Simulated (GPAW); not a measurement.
# BN: what the settings do to the optical spectrum, part 2 of 2

How far do the settings move the optical read-outs of BN? The cell comes from an older database entry, whose edges can differ from later determinations, mostly by under a per cent.

GPAW 26.7.0; DFT, LDA, plane-wave PAW (GPAW data sets), scalar-relativistic, RPA, optical limit.

So far, electronic dielectric constant ε∞, mean over x, y and z (by symmetry where fewer were run): step 4 (dielectric function, RPA) 4.72.

The database entry behind the starting cell has ideal inner coordinates that were not refined, so it need not match the best structure at ambient conditions.

## 7. Scissors of 1 eV

The gap is opened by hand; the transitions move up and the static response falls.

Contents of df.py:

```python
from gpaw.response.df import DielectricFunction

df = DielectricFunction('full.gpw', frequencies={'type': 'nonlinear', 'domega0': 0.03, 'omega2': 8},
                        ecut=50,
                        eta=0.1,
                        nbands=23,
                        eshift=1,
                        txt='df.txt')
for direction in ['x']:
    df.get_dielectric_function(xc='RPA', direction=direction, filename=f'df_{direction}.csv')
```

Command:

```bash
OMP_NUM_THREADS=1 python df.py
```

Numbers of over 12 decimals in the logs are rounded to 6 here.

Output:

```text
Using integrator: PointIntegrator
NonLinearFrequencyDescriptor(from 0.000 to 56.140 eV, 480 points)
Nonperiodic BCs:  [False False False]
Using integrator: PointIntegrator
NonLinearFrequencyDescriptor(from 0.000 to 56.140 eV, 480 points)
Nonperiodic BCs:  [False False False]

Calculating chi0 body with:
    Ground state adapter containing:
    Number of spins: 1
    Number of kpoints: 3888
    Number of irreducible kpoints: 394
    Number of completely occupied states: 8
    Number of partially occupied states: 8

    Linear response parametrization:
    q_c: [0.0, 0.0, 0.0]
[...]
Calculating chi0 optical extensions with:
    Ground state adapter containing:
    Number of spins: 1
    Number of kpoints: 3888
    Number of irreducible kpoints: 394
    Number of completely occupied states: 8
    Number of partially occupied states: 8

    Linear response parametrization:
    Number of frequency points: 480
    Planewave cutoff: 50.0
    Number of bands: 23
    Number of planewaves: 23
    Broadening (eta): 0.1
Integrating chi0 head and wings.

Symmetries of q_c:
    Direct symmetries (Uq -> q): 6
    Indirect symmetries (TUq -> q): 6
In total 12 allowed symmetries.

394 groups of equivalent kpoints. 89.866255% reduction.

Integral kind: spectral function wings
```

Wall time 8.8 s (1 thread of Arm Neoverse V2, shared host); peak memory 0.22 GiB.

Read-outs, printed or worked out from the files:

```
electronic dielectric constant ε∞ along x : 4.395
main peak of Im epsilon, first axis       : 11.81 eV
```

The runs together. The Im ε by photon energy; read off at these points:

| photon energy (eV) | base run | scissors of 1 eV |
| --- | --- | --- |
| 0.00 | 0 | 0 |
| 0.50 | 0.00239 | 0.00187 |
| 1.00 | 0.00484 | 0.00378 |
| 1.50 | 0.00741 | 0.00576 |
| 2.00 | 0.0101 | 0.00786 |
| 2.50 | 0.0131 | 0.0101 |
| 3.00 | 0.0165 | 0.0126 |
| 3.50 | 0.0203 | 0.0154 |
| 4.00 | 0.0248 | 0.0185 |
| 4.50 | 0.0302 | 0.0222 |
| 5.00 | 0.0369 | 0.0265 |
| 5.50 | 0.0453 | 0.0318 |
| 6.00 | 0.0564 | 0.0383 |
| 6.50 | 0.0718 | 0.0466 |
| 7.00 | 0.0947 | 0.0577 |
| 7.50 | 0.135 | 0.0730 |
| 8.00 | 0.283 | 0.0958 |
| 8.50 | 0.741 | 0.136 |
| 9.00 | 1.45 | 0.284 |
| 9.50 | 3.11 | 0.743 |
| 10.00 | 7.39 | 1.46 |
| 10.50 | 13.6 | 3.12 |
| 10.81 | 15.0 | 5.21 |
| 11.00 | 12.7 | 7.39 |
| 11.50 | 12.2 | 13.7 |
| 11.79 | 11.8 | 15.0 |
| 12.00 | 11.5 | 12.7 |
| 12.50 | 7.96 | 12.2 |
| 13.00 | 7.10 | 11.6 |
| 13.50 | 8.61 | 7.96 |
| 13.60 | 8.78 | 7.76 |
| 14.00 | 6.88 | 7.10 |
| 14.50 | 6.29 | 8.63 |

ε∞ along x goes from 4.66 to 4.39 and the main peak goes from 10.8 to 11.8 eV, at about the same cost with the bands' step included (this step alone took 8.8 s, against 8.6 s). The two runs hold different numbers of directions, so their times don't compare closely.

## 8. Tetrahedron sum

Tetrahedron integration interpolates energies linearly between mesh points.

df.py: that of step 7 with these lines changed.

```diff
@@ -6,3 +6,3 @@
                         nbands=23,
-                        eshift=1,
+                        integrationmode='tetrahedron integration',
                         txt='df.txt')
```

Command:

```bash
OMP_NUM_THREADS=1 python df.py
```

Output:

```text
Using integrator: TetrahedronIntegrator
NonLinearFrequencyDescriptor(from 0.000 to 56.140 eV, 480 points)
Nonperiodic BCs:  [False False False]
Using integrator: TetrahedronIntegrator
NonLinearFrequencyDescriptor(from 0.000 to 56.140 eV, 480 points)
Nonperiodic BCs:  [False False False]

Calculating chi0 body with:
    Ground state adapter containing:
    Number of spins: 1
    Number of kpoints: 3888
    Number of irreducible kpoints: 394
    Number of completely occupied states: 8
    Number of partially occupied states: 8

    Linear response parametrization:
[...]
394 groups of equivalent kpoints. 89.866255% reduction.

Calculating chi0 optical extensions with:
    Ground state adapter containing:
    Number of spins: 1
    Number of kpoints: 3888
    Number of irreducible kpoints: 394
    Number of completely occupied states: 8
    Number of partially occupied states: 8

    Linear response parametrization:
    Number of frequency points: 480
    Planewave cutoff: 50.0
    Number of bands: 23
    Number of planewaves: 23
    Broadening (eta): 0.1
Integrating chi0 head and wings.

Symmetries of q_c:
    Direct symmetries (Uq -> q): 6
    Indirect symmetries (TUq -> q): 6
In total 12 allowed symmetries.

394 groups of equivalent kpoints. 89.866255% reduction.
```

It took 15 s on 1 thread; peak memory 0.22 GiB.

This step gave:

| Property | Result |
| --- | --- |
| electronic dielectric constant ε∞ along x | 4.617 |
| main peak of Im epsilon, first axis | 10.64 eV |

The tetrahedron sum gives smoother curves; where it departs from the point sum, at least one of the two isn't converged on this mesh.

The runs together. Im ε against photon energy; read off at these points:

| photon energy (eV) | base run | tetrahedron sum |
| --- | --- | --- |
| 0.00 | 0 | 0 |
| 0.50 | 0.00239 | 0.00234 |
| 1.00 | 0.00484 | 0.00473 |
| 1.50 | 0.00741 | 0.00723 |
| 2.00 | 0.0101 | 0.00990 |
| 2.50 | 0.0131 | 0.0128 |
| 3.00 | 0.0165 | 0.0161 |
| 3.50 | 0.0203 | 0.0198 |
| 4.00 | 0.0248 | 0.0242 |
| 4.50 | 0.0302 | 0.0294 |
| 5.00 | 0.0369 | 0.0358 |
| 5.50 | 0.0453 | 0.0439 |
| 6.00 | 0.0564 | 0.0545 |
| 6.50 | 0.0718 | 0.0690 |
| 7.00 | 0.0947 | 0.0905 |
| 7.50 | 0.135 | 0.127 |
| 8.00 | 0.283 | 0.246 |
| 8.50 | 0.741 | 0.645 |
| 9.00 | 1.45 | 1.32 |
| 9.50 | 3.11 | 2.83 |
| 10.00 | 7.39 | 7.18 |
| 10.50 | 13.6 | 13.6 |
| 10.66 | 13.8 | 14.6 |
| 10.81 | 15.0 | 13.5 |
| 11.00 | 12.7 | 12.1 |
| 11.50 | 12.2 | 12.0 |
| 12.00 | 11.5 | 10.6 |
| 12.50 | 7.96 | 8.46 |
| 13.00 | 7.10 | 7.40 |
| 13.50 | 8.61 | 7.90 |
| 13.60 | 8.78 | 7.84 |
| 14.00 | 6.88 | 7.32 |
| 14.50 | 6.29 | 6.48 |

ε∞ along x goes from 4.66 to 4.62 and the main peak goes from 10.8 to 10.6 eV, at about the same cost with the bands' step included (this step alone took 15 s, against 8.6 s). The two runs hold different numbers of directions, so their times don't compare closely.

## 9. The ladder

Missteps, static runs and runs along another axis are left out of this table.

Times include the step that made the bands; memory is that of the last step alone.

Times are for 1 thread of Arm Neoverse V2, shared host. The runs compared:

| no. | run | electronic dielectric constant ε∞ along x | main peak of Im epsilon, first axis (eV) | time | memory (GiB) |
| --- | --- | --- | --- | --- | --- |
| 1 | dielectric function, RPA | 4.657 | 10.82 | 68 s | 0.22 |
| 2 | broadening, 0.5 eV | 4.651 | 10.91 | 68 s | 0.22 |
| 3 | scissors of 1 eV | 4.395 | 11.81 | 68 s | 0.22 |
| 4 | tetrahedron sum | 4.617 | 10.64 | 74 s | 0.22 |

## 10. What came out

| Item | Value |
| --- | --- |
| electronic dielectric constant ε∞, mean over x, y and z (by symmetry where fewer were run) (RPA) | 4.72 |
| main peak of Im epsilon, first axis | 10.8 eV |

What this shows: ε∞ moves most in “scissors of 1 eV, E ∥ x” (-6 %) and “local-field cutoff, 15 eV, E ∥ z” (+4 %). It changes by under 1 % in “tetrahedron sum, E ∥ x” and “broadening, 0.5 eV, E ∥ x”. On the mesh the gap is 4.53 eV and the least direct gap 7.83 eV, so on this mesh the band edges lie at different points. Across the runs of step 9 the electronic dielectric constant ε∞ along x runs from 4.39 (scissors of 1 eV) to 4.66 (dielectric function, RPA). Excitons and phonon-assisted transitions are missing; LDA gaps are as a rule too small, which pulls the onset down and ε∞ up. The sum runs over mesh points, so small or evenly spaced maxima can still be ripples of the mesh.

[Machine, clock and banner lines and Python warnings are left out of the logs.]

[Logs are printed without paths, hosts, clocks, repeated set-up lines and the standing remarks that a program may print on its own settings, such as how far it seeks lower states.]

[Hosts, paths, dates, database ids (printed as entryN), source tags and the programs' standing remarks are cut or masked in the printed files.]
